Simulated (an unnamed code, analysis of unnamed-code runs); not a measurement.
# H_i (bond centre, by N) (+1) in a 54-atom cell of GaN (F-43m), part 2 of 2

One charge state (+1) of a hydrogen interstitial in GaN (F-43m), run in a cell of 54 host atoms with 1 H put in.

unnamed code; plane-wave PAW DFT, PBE; relaxation and single points of a defect supercell at fixed charge in a uniform background.

So far: The structure; Geometry, PBE.

## Step 3: Single point on the relaxed structure

Level of this step: plane-wave PAW DFT, PBE; single point of a charged defect supercell on the structure relaxed with PBE; PAW set soft_1 (unnamed code).

Defect states can disperse in a cell of this size, so the energy is taken again at a 2×2×2 shifted mesh, on the relaxed structure. This run also reports how far each state near the gap is spread.

The sampling is now a 2×2×2 shifted mesh.

Input file qp1.point/input.yaml:

```yaml
crystal:
  checkpoint: "../qp1.relax_smeared.run"
  host: checkpoint
total_charge: 1
basis:
  ecutwfc: 420
  xc_grid: 2
hamiltonian:
  xc: pbe
  pseudopotentials: { kind: paw, paw: { folder: soft_1 } }
kpoints:
  mp_grid: { grid: [2, 2, 2], shift: [0.5, 0.5, 0.5] }
scf:
  occupations: { method: fermi_dirac, width: 0.01 }
  max_iter: 80
output:
  forces: true
  eigenvalues: true
  charged_corrections:
    epsilon: 6.0
    static_epsilon: 10.56
    defect_position: [0.375, 0.541667, 0.375]
  eigenstates: { localisation: true }
  populations: true
  band_densities: [{ bands: [v1, v1] }, { bands: [c1, c1] }]
  write_density: true
  write_potential: true
  volumetric_format: npy
checkpoint:
  read: "../qp1.relax_smeared.run"
  write: "../qp1.point.run"
  compress: false
  write_wavefunctions: false
  write_every: 100000
```

Started as:

```console
dft run input.yaml --threads 4 --pin off --max-ram 7536MiB --backend cpu --events-out ev --progress --plain --runs-dir out
```

Numbers of over 12 decimals in the logs are rounded to 6 here.

Output:

```text
[...]
Warning: the atoms were moved onto the symmetric positions of the space group found under crystal.symmetry.tolerance 1.0e-5 (fractional; [...]
Warning: crystal.symmetry: narrowed to the stabiliser of the k-point mesh — unitary ops 2 → 1; [...]
Warning: checkpoint.read: the run can stay near the saved state's solution: 1 site(s) moved relative to the saved geometry (max |Δs| = 1.269e-6 fractional); [...]
crystal.checkpoint: the structure is that of <dir>, a `relax` run, at its step 23: its result, under pbe at a charge of 1 e; 55 atoms read, 0 with a starting moment; crystal.structure_sha256 for this input is
[...]
Crystal: 55 atoms, lattice volume = 635.339 Å³
Basis set: ecut = 420 eV, 12387 PW (Γ), exchange–correlation on 144×144×144 points (8 copies of the dense FFT grid, shifted against one another)
Bands: 298, of which v1, the nominal top of the filled ones, is band 243 counted from 1 (242 counted from 0)
Symmetry: 1 space group operations
k-points: 4 of 8 (time reversal used)
[...]
SCF iter   9: F=-112558.789021 eV  HF=-112558.789021 eV  |F-HF|=1.87e-8  |Δ(HF+E_count)|=   7.47e-8  Δρ=1.64e-6  dr2=1.18e-8  ethr=1.71e-11  ⟨swp⟩=7.5  Hψ=7094  notcnv=0
SCF 1 converged in 9 iterations: F = -112558.789021 eV  dr2 = 1.18e-8
[...]
SCF converged after 9 iterations
Free energy (F): -112558.789021 eV
[...]
Internal energy: -112558.789021 eV  (E = F + TS)
E sigma→0 (E₀):  -112558.789021 eV
Fermi energy:    10.296181 eV
[...]
--- Forces (eV/Å), atoms counted from 1 ---
  atom   1  Ga    -0.00249128     0.00645482    -0.00063286
  atom   2  N     -0.01645429    -0.00404551     0.00633532
  [... 12 atoms left out ...]
  atom  15  Ga     0.02178823     0.03635225     0.02395532
  atom  16  N      0.07710800    -0.07801966    -0.16187703
  [... 10 atoms left out ...]
  atom  27  Ga    -0.00475724    -0.03272592     0.00298265
  atom  28  N     -0.24168009     0.23782788     0.14122866
  atom  29  Ga     0.03151539     0.00461306     0.00239656
  [... 2 atoms left out ...]
  atom  32  N     -0.13036561    -0.04102883     0.01253556
  atom  33  Ga    -0.04511661     0.04389453    -0.03656482
  atom  34  N      0.04358893     0.13348508     0.01519166
  [... 10 atoms left out ...]
  atom  45  Ga     0.06892724    -0.06945207    -0.01774258
  [... 9 atoms left out ...]
  atom  55  H      0.24936034    -0.25046081     0.11773159
  max |Σ_I F_I| component: 1.21e-5 eV/Å
--- Charged-cell corrections in eV (Makov–Payne, q = +1.000 e, ε = 6.000 of the electrons, 10.560 with the ions) ---
[...]
E_corr1          = +0.403158  (monopole, q²α_M/2εL)
  F Makov-Payne    = n/a  (the rows are of the electrons' constant alone; dft place-levels tells what screens the charge)
[...]
--- Band table (eV) ---
[...]
[... further k-points left out ...]
--- Löwdin populations: 55 sites ---
  site symbol       q [e]
     0     Ga     12.2100
     1      N      5.7394
  [... 12 atoms left out ...]
    14     Ga     12.2106
    15      N      5.7356
  [... 10 atoms left out ...]
    26     Ga     12.1967
    27      N      5.6996
    28     Ga     12.1971
  [... 2 atoms left out ...]
    31      N      5.7373
    32     Ga     12.1916
    33      N      5.7373
  [... 10 atoms left out ...]
    44     Ga     12.1963
  [... 9 atoms left out ...]
    54      H      0.7524
  spilling = 0.001444 (of n_electrons = 486.000000)
--- Band densities, each state counted as filled ---
  window                                       electrons  max residual (eV)  cut levels
  bands: [v1, v1]                               2.000000            7.7e-10           0
  bands: [c1, c1]                               2.000000             2.8e-4           0
```

Elapsed: 96 s, on 4 threads of Arm Neoverse V1, shared host; peak memory 3.6 GiB.

Reading the cycles: dr2 is the Hartree energy of the density residual (eV), the measure of convergence; HF is the Harris–Foulkes estimate of the energy, which meets the free energy F at convergence.

Under PBE at a 2×2×2 shifted mesh the largest force component on this structure is 0.25 eV/Å, so it isn't at rest in these settings.

States next to the filling edge at the first k-point, on the run's own zero (eigenstates.tsv). The participation number counts the atoms that a state is spread over, of 55; bands count from 0.

| spin | band | energy (eV) | occupation | participation | largest share on | share |
| --- | --- | --- | --- | --- | --- | --- |
| both | 237 | 8.500 | 2.00 | 32.6 | N52 | 0.05 |
| both | 238 | 8.524 | 2.00 | 32.7 | N52 | 0.05 |
| both | 239 | 8.708 | 2.00 | 34.8 | N42 | 0.04 |
| both | 240 | 8.730 | 2.00 | 36.2 | N2 | 0.04 |
| both | 241 | 9.138 | 2.00 | 30.9 | N48 | 0.05 |
| both | 242 | 9.162 | 2.00 | 33.4 | N38 | 0.04 |
| both | 243 | 11.430 | 0.00 | 52.8 | N16 | 0.03 |
| both | 244 | 12.742 | 0.00 | 13.7 | Ga33 | 0.20 |
| both | 245 | 13.002 | 0.00 | 37.9 | Ga33 | 0.08 |
| both | 246 | 13.300 | 0.00 | 48.7 | Ga33 | 0.03 |
| both | 247 | 13.446 | 0.00 | 50.5 | Ga7 | 0.03 |

Under PBE at the first k-point of a 2×2×2 shifted mesh, the highest filled state is spread over 33 of 55 atoms, and the lowest empty one, 2.27 eV above it, is spread over 53 of 55 atoms.

Valence electrons by atom (Löwdin), nearest atoms first, with the excess over far atoms of the same element, which can also hold differences between inequivalent host sites (the log counts sites from 0):

| atom | distance from the centre (Å) | electrons | excess |
| --- | --- | --- | --- |
| H55 | 0.61 | 0.752 | - |
| N28 | 1.22 | 5.700 | -0.041 |
| Ga33 | 1.47 | 12.192 | -0.019 |
| N16 | 2.47 | 5.736 | -0.005 |
| Ga45 | 2.48 | 12.196 | -0.014 |
| N32 | 2.53 | 5.737 | -0.004 |
| N34 | 2.54 | 5.737 | -0.004 |
| Ga27 | 2.59 | 12.197 | -0.014 |

Smooth density of the highest filled band in the bc plane at fractional x = 0.375, through the centre, with atoms of Ga and N and H within 0.45 Å of it.

Values in units of 1e-2 Å⁻³, 13 rows by 16 columns, each cell a mean:
```
0.3 0.0 0.1 0.1 0.1 0.3 0.0 0.1 0.1 0.0 0.3 0.1 0.0 0.1 0.1 0.1
0.6 0.4 0.1 0.0 0.1 0.5 0.6 0.2 0.0 0.0 0.3 0.7 0.3 0.0 0.0 0.2
1.2 3.0 0.8 0.1 0.0 0.6 3.2 2.2 0.3 0.0 0.3 2.1 2.9 0.6 0.1 0.1
0.1 1.0 1.7 0.4 0.1 0.1 0.5 2.5 1.0 0.1 0.1 0.2 1.8 1.6 0.3 0.1
0.3 0.0 0.2 0.2 0.1 0.2 0.0 0.2 0.4 0.1 0.4 0.1 0.1 0.3 0.2 0.4
0.4 0.2 0.0 0.0 0.1 0.3 0.1 0.0 0.0 0.0 0.1 0.3 0.1 0.0 0.0 0.1
1.6 2.7 0.4 0.0 0.1 1.1 1.6 0.1 0.0 0.0 0.3 1.6 1.7 0.2 0.0 0.2
0.3 1.7 1.2 0.2 0.0 0.2 0.4 0.3 0.1 0.0 0.1 0.5 1.6 0.8 0.1 0.0
0.2 0.1 0.4 0.2 0.2 0.2 0.0 0.1 0.1 0.0 0.0 0.1 0.1 0.4 0.1 0.2
0.2 0.1 0.0 0.0 0.1 0.2 0.1 0.0 0.0 0.0 0.1 0.1 0.0 0.0 0.0 0.1
1.2 1.5 0.2 0.0 0.1 0.7 1.6 0.5 0.0 0.0 0.2 0.6 0.3 0.0 0.0 0.2
0.8 4.0 2.0 0.2 0.0 0.3 2.6 3.1 0.5 0.0 0.1 0.8 2.0 0.7 0.1 0.0
0.1 0.3 1.4 0.5 0.1 0.2 0.1 1.2 0.8 0.1 0.2 0.0 0.6 0.9 0.2 0.1
```
Columns run along b (9.6 Å), rows up along c (9.6 Å). Atoms in or near the plane, at fractional coordinates: Ga at (0.01, 0.00), N at (0.09, 0.08), Ga at (0.01, 0.33), N at (0.08, 0.42), Ga at (0.00, 0.67), N at (0.08, 0.75), Ga at (0.34, 0.00), N at (0.42, 0.08), Ga at (0.32, 0.33), N at (0.39, 0.43), Ga at (0.32, 0.68), N at (0.42, 0.75), Ga at (0.67, 0.00), N at (0.76, 0.08) and more.

Smooth density of the lowest empty band in the bc plane at fractional x = 0.375, through the centre, with atoms of Ga and N and H within 0.45 Å of it.

Values in Å⁻³, 13 rows by 16 columns, each cell a mean:
```
0.001 0.002 0.001 0.002 0.003 0.001 0.003 0.001 0.001 0.002 0.002 0.004 0.004 0.002 0.002 0.002
0.002 0.002 0.002 0.002 0.002 0.002 0.002 0.001 0.001 0.001 0.001 0.003 0.002 0.002 0.002 0.001
0.007 0.021 0.006 0.002 0.002 0.003 0.019 0.013 0.001 0.002 0.001 0.013 0.018 0.003 0.002 0.001
0.002 0.011 0.011 0.002 0.002 0.002 0.008 0.018 0.004 0.002 0.002 0.004 0.016 0.006 0.001 0.002
0.001 0.002 0.001 0.001 0.002 0.001 0.002 0.002 0.001 0.003 0.001 0.003 0.003 0.001 0.002 0.001
0.001 0.002 0.001 0.001 0.002 0.002 0.002 0.002 0.002 0.003 0.002 0.003 0.004 0.003 0.002 0.002
0.005 0.010 0.002 0.001 0.002 0.005 0.017 0.006 0.003 0.004 0.001 0.013 0.011 0.002 0.003 0.001
0.004 0.021 0.013 0.002 0.003 0.003 0.025 0.027 0.003 0.010 0.007 0.018 0.055 0.013 0.002 0.003
0.001 0.002 0.003 0.001 0.002 0.001 0.002 0.003 0.002 0.013 0.014 0.008 0.008 0.005 0.002 0.002
0.002 0.002 0.002 0.002 0.003 0.002 0.003 0.002 0.003 0.006 0.009 0.009 0.009 0.006 0.005 0.004
0.004 0.007 0.002 0.002 0.002 0.002 0.006 0.003 0.002 0.003 0.001 0.010 0.010 0.004 0.006 0.002
0.008 0.036 0.014 0.002 0.003 0.003 0.020 0.022 0.003 0.003 0.002 0.022 0.058 0.011 0.003 0.004
0.002 0.007 0.008 0.002 0.003 0.002 0.003 0.009 0.003 0.003 0.002 0.003 0.008 0.007 0.002 0.003
```
Columns run along b (9.6 Å), rows up along c (9.6 Å). Atoms in or near the plane, at fractional coordinates: Ga at (0.01, 0.00), N at (0.09, 0.08), Ga at (0.01, 0.33), N at (0.08, 0.42), Ga at (0.00, 0.67), N at (0.08, 0.75), Ga at (0.34, 0.00), N at (0.42, 0.08), Ga at (0.32, 0.33), N at (0.39, 0.43), Ga at (0.32, 0.68), N at (0.42, 0.75), Ga at (0.67, 0.00), N at (0.76, 0.08) and more.

Electrostatic potential energy in the bc plane at fractional x = 0.375, through the centre, with atoms of Ga and N and H within 0.45 Å of it. With pseudopotentials it is smooth inside the atoms' cores, unlike the true potential.

Values in eV, 13 rows by 16 columns, each cell a mean:
```
 25   4  10   9   8  24   8   8  11   5  21  15   5  12   7  13
  3   3  10  12  10   5   2   9  12  11   7   2   7  12  12   9
 -1 -20   1   8   7   6 -17  -8   9   8   9  -9 -15   7   9   9
  4 -10  -8   2  16  10  -6 -15   2   6  12   0 -14  -2   3  14
 25   4  11   7  14  27   5   9  10   7  30  16   6  11   5  24
  6   3  11  12   8   4   3  10  12  10   5   4   6  12  11   6
  1  -9   8  12  11  -3 -15   4  12  12  11  -2  -5  10  11  11
  1 -20 -11   4   5   1 -18 -15   4   8   5  -3 -23  -5   4   5
 22   3   6   4  23  22   4   8   9   5   5  16   2   5   3  25
 15   3  10  10   6  15   3   9  12  10   4  19   8   6   9   6
  4   0  10  12  11   6  -1   8  12  12  11   1  -1   7  11  11
  1 -24  -9   7   5   5 -18 -18   6   5   7  -6 -23   0   6   6
 11  -2  -3   3  15  18   1  -4   4   9  22   5  -5   0   2  19
```
Columns run along b (9.6 Å; values clipped at the 3rd and 97th percentile), rows up along c (9.6 Å). Atoms in or near the plane, at fractional coordinates: Ga at (0.01, 0.00), N at (0.09, 0.08), Ga at (0.01, 0.33), N at (0.08, 0.42), Ga at (0.00, 0.67), N at (0.08, 0.75), Ga at (0.34, 0.00), N at (0.42, 0.08), Ga at (0.32, 0.33), N at (0.39, 0.43), Ga at (0.32, 0.68), N at (0.42, 0.75), Ga at (0.67, 0.00), N at (0.76, 0.08) and more.

From the caveats of place-levels on the PBE run of this state at a 2×2×2 shifted mesh, each cut to its opening words:

- charge +1: it parts from the run at its places by a charge that spreads by about 2.6 Å along one vector (1.4 Å or more is wide), by its potential at epsilon 6, taken for [...]
- charge +1: its displacements don't fall off away from the defect: farther atoms stand 0.013 Å off the host's places

## Step 4: Results

| Property | Result |
| --- | --- |
| charge | +1 |
| total moment | none, the run has no spin polarisation |
| energy gained in the first finished relaxation of this state as set up | 8.14 eV, from the start as set up |
| largest displacement from the places given at the start | 0.62 Å |
| neighbours of H55 | N 1.02, Ga 1.87, Ga 2.25, Ga 2.25, N 2.36, Ga 2.75 Å |
| highest filled state at the first k-point | spread over 33 of 55 atoms |
| lowest empty state at the first k-point | 2.27 eV above it, spread over 53 of 55 atoms |

**Reading.** At charge +1 the cell relaxes by 8.14 eV from its start (a figure that depends in part on that start) in its first finished relaxation; after the last one (PBE) atoms stand up to 0.62 Å from the places given at the start; at the first k-point the highest filled state is spread over 33 of 55 atoms and the lowest empty one lies 2.27 eV above it. place-levels (PBE) holds charge +1 at 0 μB, and puts (+1/0) at 1.55 eV (with band filling) above the valence top, with a gap of 1.54 eV. The energy fell by 8.143 eV from the randomly displaced start; against the sites as typed, H55 ends farthest off, by 0.62 Å, once the mean shift is taken out. H55 ends 0.61 Å from where it was put, so the defect's name tells the start alone. Against a neutral run at the same places, place-levels reads the difference in charge as wide (2.65 Å where it is widest against the cell, wide from 1.36 Å); the carrier so read can be that of either run. Limits: PBE makes the gap too small and tends to spread out bound carriers; force components of up to 0.25 eV/Å remain in a run at the final settings.

[Logs are printed without paths, hosts, clocks, repeated set-up lines and the standing remarks that a program may print on its own settings, such as how far it seeks lower states.]

[Hosts, paths, dates, database ids (printed as entryN), source tags and the programs' standing remarks are cut or masked in the printed files.]

[A defect's name tells the site on which it was built; relaxed atoms can leave that site.]

[For some hosts the program warned that the k-mesh of the response run may be too coarse for force constants and the static dielectric constant; such warnings are not shown here.]
